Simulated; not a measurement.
# Charge state −1 of B_i (void) in MgF2 (P4_2/mnm), part 2 of 2

Aim: the structure, spin and electronic states of B_i (void) in MgF2 (P4_2/mnm) with charge −1. The model is a cell of 72 host atoms with 1 B put in.

Plane-wave PAW DFT, PBEsol; relaxation and single points of a defect supercell at fixed charge in a uniform background.

So far: The structure; Geometry, PBEsol.

## 2. Geometry, PBEsol (continued)

Level of this step: plane-wave PAW DFT, PBEsol; relaxation of all atoms of a defect supercell at fixed charge in a uniform background; PAW set soft_1.

Relaxation path:

```
step  energy less that of the first step (eV)  largest force component (eV/Å)
   1                                   0.0000                          2.9054
   2                                  -2.3239                          2.0678
   3                                  -4.0240                          1.3867
   4                                  -5.0805                          0.6155
   5                                  -5.3265                          0.3130
   6                                  -5.4632                          0.2519
   7                                  -5.5264                          0.2340
   8                                  -5.6149                          0.1882
   9                                  -5.7132                          0.2605
  10                                  -5.7594                          0.1115
  11                                  -5.7656                          0.1491
  12                                  -5.7665                          0.3700
  13                                  -5.7704                          0.2666
  14                                  -5.8032                          0.1956
  15                                  -5.8612                          0.2723
  16                                  -5.9482                          0.2560
  17                                  -6.0760                          0.3146
  18                                  -6.1590                          0.1939
  19                                  -6.1710                          0.1470
  20                                  -6.1723                          0.0108
  21                                  -6.1723                          0.0108
```

The atoms that moved most (Å, from the sites as typed, ahead of the random displacement, the mean shift of all atoms taken out):

```
atom      dx      dy      dz  length
 B73   1.569  -1.212   0.747   2.118
 F11   1.005  -1.463  -0.032   1.776
 F27   0.365  -0.498  -0.004   0.618
  F4   0.165   0.218  -0.105   0.293
 Mg8  -0.288  -0.045  -0.009   0.292
 F24  -0.216  -0.176  -0.067   0.286
 F30  -0.206  -0.171   0.045   0.271
 F10   0.154   0.205   0.080   0.269
```

The largest force component ends at 0.0108 eV/Å, within the tolerance of 0.02 eV/Å. The energy fell by 6.17 eV, counted from the randomly displaced start.

Neighbours of B73 at the end:

```
atom  distance (Å)
 F11         1.438
 Mg8         2.186
 Mg1         2.226
 Mg7         2.228
 F10         2.830
  F4         2.832
 F24         2.842
 F30         2.844
  F9         2.860
```

Among the atoms that came to bonding distance: B73–F11 1.44 Å (from 1.84).

## 3. Single point on the relaxed structure

The relaxed structure is kept and the sampling changed to a 2×2×2 shifted mesh. This run also reports how far each state near the gap is spread, and the spin density at the nuclei.

The sampling is now a 2×2×2 shifted mesh.

The input, qm1_M2.point/input.yaml:

```yaml
crystal:
  checkpoint: "../qm1_M2.relax.run"
  host: checkpoint
total_charge: -1
basis:
  ecutwfc: 420
  xc_grid: 2
hamiltonian:
  xc: pbesol
  pseudopotentials: { kind: paw, paw: { folder: soft_1 }, xc_functional: pbe }
kpoints:
  mp_grid: { grid: [2, 2, 2], shift: [0.5, 0.5, 0.5] }
magnetization:
  spin_polarized: true
  initial_magnetization: 2
  spin_locking: { lock_magnetization: hard }
scf:
  occupations: { method: fermi_dirac, width: 0.01 }
  max_iter: 100
output:
  forces: true
  eigenvalues: true
  charged_corrections:
    epsilon: [2.03, 2.03, 2.06]
    static_epsilon: [5.73, 5.73, 4.84]
    defect_position: [0.0, 0.25, 0.25]
  eigenstates: { localisation: true }
  populations: true
  efg: {}
checkpoint:
  read: "../qm1_M2.relax.run"
  write: "../qm1_M2.point.run"
  compress: false
  write_wavefunctions: false
  write_every: 100000
```

Run with:

```
dft run input.yaml --threads 4 --pin off --max-ram 15073MiB --backend cpu --events-out ev --progress --plain --runs-dir out
```

Numbers of over 12 decimals in the logs are rounded to 6 here.

Log:

```text
[...]
crystal.checkpoint: the structure is that of <dir>, a `relax` run, at its step 21: its result, under pbesol at a charge of -1 e; 73 atoms read, 0 with a starting moment; crystal.structure_sha256 for this input is
[...]
Crystal: 73 atoms, lattice volume = 791.292 Å³
Basis set: ecut = 420 eV, 15483 PW (Γ), exchange–correlation on 128×128×128 points (8 copies of the dense FFT grid, shifted against one another)
Bands: 364, of which v1, the nominal top of the filled ones, is band 290 counted from 1 (289 counted from 0)
Symmetry: 1 space group operations
[...]
k-points: 4 of 8 (time reversal used)
[...]
Starting moments: Σ|m| = 2 μB on 73 of 73 sites; this step starts from the density that it was given
[...]
SCF iter   4: F=-84568.092595 eV  HF=-84568.092595 eV  |F-HF|=9.82e-9  |Δ(HF+E_count)|=   2.89e-8  Δρ=1.24e-6 (↑9.86e-7 ↓1.24e-6)  dr2=2.40e-8  dr2_m=1.46e-9  M=2.000 μB ∫|m|=2.040 μB  ethr=1.72e-11  ⟨swp⟩=6.9  Hψ=11346  notcnv=0
SCF 1 converged in 4 iterations: F = -84568.092595 eV  dr2 = 2.40e-8
[...]
SCF converged after 4 iterations
Magnetization: 2.0000 μB (291.0000 up, 289.0000 down)
Absolute magnetization: 2.0338 μB (∫|ρ↑−ρ↓|, with the PAW one-centre terms)
[...]
Per-site moments (μB) at R_I (Å): [(0.028982, 0.813968), (0.000321029, 0.813741), (0.000560226, 0.810639), [... 70 left out ...]
Free energy (F): -84568.092595 eV
[...]
Internal energy: -84568.092595 eV  (E = F + TS)
E sigma→0 (E₀):  -84568.092595 eV
Fermi energy:    8.654842 (↑ 8.996667, ↓ 7.291591) eV
[...]
--- Forces (eV/Å), atoms counted from 1 ---
  atom   1  Mg    -0.00012185     0.00701594    -0.00090664
  atom   2  Mg     0.00302058     0.00444454     0.00134142
  [... 2 atoms left out ...]
  atom   5  F     -0.00224805    -0.00340982    -0.00295928
  atom   6  F     -0.00071961     0.00301652     0.00027878
  [... 1 atom left out ...]
  atom   8  Mg     0.00181167     0.01003024    -0.00228130
  [... 17 atoms left out ...]
  atom  26  Mg     0.00372515    -0.00535989     0.00000287
  [... 10 atoms left out ...]
  atom  37  Mg     0.00071904     0.00218960    -0.00226092
  [... 1 atom left out ...]
  atom  39  F     -0.00004469    -0.00066706     0.00012137
  atom  40  F     -0.00440048    -0.00264280    -0.00090283
  [... 4 atoms left out ...]
  atom  45  F     -0.00149588     0.00072118     0.00024945
  [... 27 atoms left out ...]
  atom  73  B     -0.00791208    -0.00972709     0.00362733
  max |Σ_I F_I| component: 8.18e-5 eV/Å
--- PAW observables at the nuclei: V_zz in 10²¹ V/m², potentials from the cell's mean, atoms counted from 1 ---
  atom   1  Mg V_zz =    -1.728733   η = 0.2703   by run symmetry: allowed
            electrostatic potential = -1100.863527 V   contact ρ = 7792.108460 e/Å³   contact ρ_s (e/Å³): all electrons +1.691942, valence +1.681472
  [... 6 lines on atoms farther from the defect left out ...]
  atom   5  F  V_zz =    -4.380464   η = 0.9228   by run symmetry: allowed
[...]
atom   6  F  V_zz =    -4.951455   η = 0.2372   by run symmetry: allowed
[...]
atom   8  Mg V_zz =    -2.511989   η = 0.5678   by run symmetry: allowed
[...]
atom  26  Mg V_zz =    +0.794662   η = 0.3450   by run symmetry: allowed
[...]
atom  37  Mg V_zz =    +0.907027   η = 0.2787   by run symmetry: allowed
[...]
atom  39  F  V_zz =    -4.970510   η = 0.3113   by run symmetry: allowed
[...]
atom  40  F  V_zz =    -5.296064   η = 0.3727   by run symmetry: allowed
[...]
atom  45  F  V_zz =    -5.167907   η = 0.3711   by run symmetry: allowed
[...]
atom  73  B  V_zz =    +1.099370   η = 0.0614   by run symmetry: allowed
[...]
F Makov-Payne    = n/a  (the rows are of the electrons' constant alone; dft place-levels tells what screens the charge)
[...]
--- Band table (eV; the first three rows and the last of 8) ---
[...]
[... further k-points left out ...]
--- Löwdin populations: 73 sites ---
  site symbol       q [e]    m [muB]
     0     Mg      8.4137     0.0294
     1     Mg      8.3501     0.0043
  [... 2 atoms left out ...]
     4      F      7.7760     0.0096
     5      F      7.7773     0.0032
  [... 1 atom left out ...]
     7     Mg      8.4145     0.0344
  [... 17 atoms left out ...]
    25     Mg      8.3443    -0.0009
  [... 10 atoms left out ...]
    36     Mg      8.3473     0.0008
  [... 1 atom left out ...]
    38      F      7.7778     0.0002
    39      F      7.7747     0.0096
  [... 4 atoms left out ...]
    44      F      7.7764     0.0003
  [... 27 atoms left out ...]
    72      B      4.0024     1.6190
  spilling = 0.004442 (of n_electrons = 580.000000)
```

Wall time 2.6 min (4 threads of Arm Neoverse V1, shared host); peak memory 5.4 GiB.

Under PBEsol at a 2×2×2 shifted mesh the largest force component on this structure is 0.01 eV/Å.

States next to the filling edge at the first k-point, on the run's own zero (eigenstates.tsv). The participation number counts the atoms that a state is spread over, of 73; bands count from 0.

```
spin  band  energy (eV)  occupation  participation  largest share on  share
down   283        2.065        1.00           12.1               F27   0.20
down   284        2.158        1.00           28.2               F24   0.07
down   285        2.307        1.00            8.7               F30   0.21
down   286        2.360        1.00            9.2               F10   0.19
down   287        2.397        1.00            3.4               F27   0.52
down   288        5.321        1.00            2.7               B73   0.60
down   289        9.256        0.00            4.5               B73   0.44
down   290        9.658        0.00            5.1               B73   0.42
down   291       10.119        0.00           38.1               B73   0.12
down   292       10.926        0.00           56.0               F45   0.04
down   293       11.305        0.00           55.1               B73   0.04
  up   285        2.258        1.00            8.0                F4   0.24
  up   286        2.307        1.00           10.5               F10   0.19
  up   287        2.353        1.00            4.1               F27   0.47
  up   288        4.142        1.00            3.2               B73   0.54
  up   289        7.586        1.00            3.2               B73   0.53
  up   290        8.048        1.00            3.0               B73   0.56
  up   291        9.994        0.00           68.1               F71   0.02
  up   292       10.860        0.00           53.0               B73   0.04
  up   293       11.225        0.00           57.7               F65   0.03
  up   294       11.376        0.00           53.2               F57   0.04
  up   295       11.908        0.00           49.6               B73   0.05
```

Under PBEsol at the first k-point of a 2×2×2 shifted mesh, the highest filled state is spin up, spread over 3 of 73 atoms, and the lowest empty one, 1.21 eV above it, is spin down, spread over 5 of 73 atoms.

Löwdin populations of the atoms near the centre, and their excess over far atoms of the same element, which can also hold differences between inequivalent host sites (the log counts sites from 0):

```
atom  distance from the centre (Å)  electrons  excess
 F45                          1.87      7.776  -0.001
  F6                          1.94      7.777   0.000
 F40                          2.02      7.775  -0.002
 B73                          2.12      4.002       -
Mg26                          2.46      8.344  -0.004
 Mg1                          2.49      8.414   0.065
 Mg8                          2.50      8.415   0.066
Mg37                          2.52      8.347  -0.001
```

The largest moments in the atoms' spheres: B73 0.30, F11 0.09, Mg8 0.03, Mg1 0.03, Mg7 0.03, F9 0.02 μB.

Isotropic hyperfine couplings from the contact spin densities (Fermi contact term with core polarisation, no dipolar part), the largest:

```
atom  isotope  distance from the centre (Å)  contact spin density (e/Å³)  A (MHz)
  F9      19F                          3.50                        0.447    139.3
  F5      19F                          2.86                        0.371    115.7
 F17      19F                          4.19                        0.361    112.6
 F40      19F                          2.02                        0.268     83.5
 F46      19F                          2.98                        0.261     81.5
 F30      19F                          4.20                        0.201     62.6
 F24      19F                          3.58                        0.194     60.5
 F10      19F                          4.71                        0.161     50.1
  F4      19F                          4.17                        0.151     47.1
 F11      19F                          3.47                        0.146     45.6
```

From the caveats of place-levels on the PBEsol run of this state at a 2×2×2 shifted mesh, each cut to its opening words:

- charge −1 (2 μB): its alignment with the host at atomic sites is doubtful: a part of the defect, F at [0.2603, 0.9936, 0.3303], stands 3.47 Å off the defect's place or the [...]
- charge −1 (2 μB): the far atoms show a dipole or second moment of the defect's charge, for which the correction takes or leaves out 0.062 eV: further moments aren't read, and [...]
- charge −1 (2 μB): flagged: stability check not made

## 4. Outcome

| Property | Result |
| --- | --- |
| charge | −1 |
| total moment | 2.00 μB, locked in the input |
| energy gained in the first finished relaxation of this state as set up | 6.17 eV, from the start as set up |
| largest displacement from the places given at the start | 2.12 Å |
| neighbours of B73 | F 1.44, Mg 2.19, Mg 2.23, Mg 2.23, F 2.83, F 2.83, F 2.84, F 2.84, F 2.86 Å |
| correction by place-levels, image charge and alignment (PBEsol) | 0.19 eV |
| highest filled state at the first k-point | spin up, spread over 3 of 73 atoms |
| lowest empty state at the first k-point | 1.21 eV above it, spin down, spread over 5 of 73 atoms |
| largest contact hyperfine coupling | 139 MHz (19F, F9) |

**Reading.** At charge −1 the cell relaxes by 6.17 eV from its start (a figure that depends in part on that start) in its first finished relaxation; after the last one (PBEsol) atoms stand up to 2.12 Å from the places given at the start; at the first k-point the highest filled state is spread over 3 of 73 atoms and the lowest empty one lies 1.21 eV above it. place-levels (PBEsol) holds charge −1 at 2 μB (lowest) and 0 μB (0.73 eV over the lowest), and puts (0/−1) at 5.75 eV above the valence top, with a gap of 6.89 eV. The energy fell by 6.172 eV from the randomly displaced start; against the sites as typed, B73 ends farthest off, by 2.12 Å, once the mean shift is taken out. B73 ends 2.12 Å from where it was put, so the defect's name tells the start alone. Against a neutral run at the same places, place-levels reads the difference in charge as narrow (1.16 Å where it is widest against the cell, wide from 1.59 Å); the carrier so read can be that of either run. What this leaves open: PBEsol makes the gap too small and tends to spread out bound carriers.

[Logs are printed without paths, hosts, clocks, repeated set-up lines and the standing remarks that a program may print on its own settings, such as how far it seeks lower states.]

[Hosts, paths, dates, database ids (printed as entryN), source tags and the programs' standing remarks are cut or masked in the printed files.]

[A defect's name tells the site on which it was built; relaxed atoms can leave that site.]

[For some hosts the program warned that the k-mesh of the response run may be too coarse for force constants and the static dielectric constant; such warnings are not shown here.]
